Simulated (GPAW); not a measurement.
## PbI2 (P-3m1): refractive index against wavelength

The refractive index of PbI2 (P-3m1) along x below the direct gap (2.02 eV on the mesh) is read from one computed spectrum, n = √(Re ε). x, y and z are the Cartesian axes of the input cell.

Symmetry: P-3m1, No. 164, trigonal system. Conventional cell: a = 4.555 Å, b = 4.555 Å, c = 6.977 Å, α = 90.00°, β = 90.00°, γ = 120.00°. Pb on site a has 6 I at 3.21 Å as nearest neighbours. I on site d has 3 Pb at 3.21 Å as nearest neighbours.

Method: GPAW 26.7.0, LDA, RPA, k-mesh 12×12×6, local fields up to 80 eV, Lorentzian half width 0.1 eV.

Launch of the response step: `OMP_NUM_THREADS=1 python df.py`. The run took 13.5 min, its band step included, on 1 thread of Arm Neoverse V2 (shared host).

| wavelength (nm) | photon energy E (eV) | n |
| --- | --- | --- |
| 3000 | 0.413 | 2.5831 |
| 2000 | 0.620 | 2.5969 |
| 1550 | 0.800 | 2.6140 |
| 1310 | 0.946 | 2.6317 |
| 1064 | 1.165 | ? |

In the single-oscillator model n² − 1 = E₀E_d/(E₀² − E²), so 1/(n² − 1) = E₀/E_d − E²/(E₀E_d) is linear in E².

Working, on the rows shown:

| x = E² (eV²) | y = 1/(n² − 1) |
| --- | --- |
| 0.170801 | 0.176292 |
| 0.384302 | 0.174098 |
| 0.639837 | 0.171438 |
| 0.895757 | 0.168752 |

Means: x̄ = 0.52267, ȳ = 0.17265. Σ(x − x̄)(y − ȳ) = -0.003078, Σ(x − x̄)² = 0.2959. Slope = -0.003078 / 0.2959 = -0.0104; intercept = ȳ − slope · x̄ = 0.17808. Turned back into n, the line misses the rows shown by at most 8.5e-05.

Predict the last column of the withheld row from the fit.

At x = 1.3578 the line gives y = 0.16396, that is 2.6644. The run gave 2.6653, so the extrapolation is off by 0.00088, 1.1 % of the range in the table.

Refitted with all rows, the slope is -0.0105 and the intercept 0.17813. These give E₀ = √(intercept/−slope) = 4.12 eV and E_d = E₀/intercept = 23.1 eV; E₀ is 2.0 times the direct gap. The electronic limit at long wavelengths, without lattice vibrations, is n = √(1 + 1/intercept) = 2.572. Excitons are left out. The values come from a sum over the points of one k-mesh and carry its error, which grows as the direct gap shrinks. Spin-orbit coupling is left out.
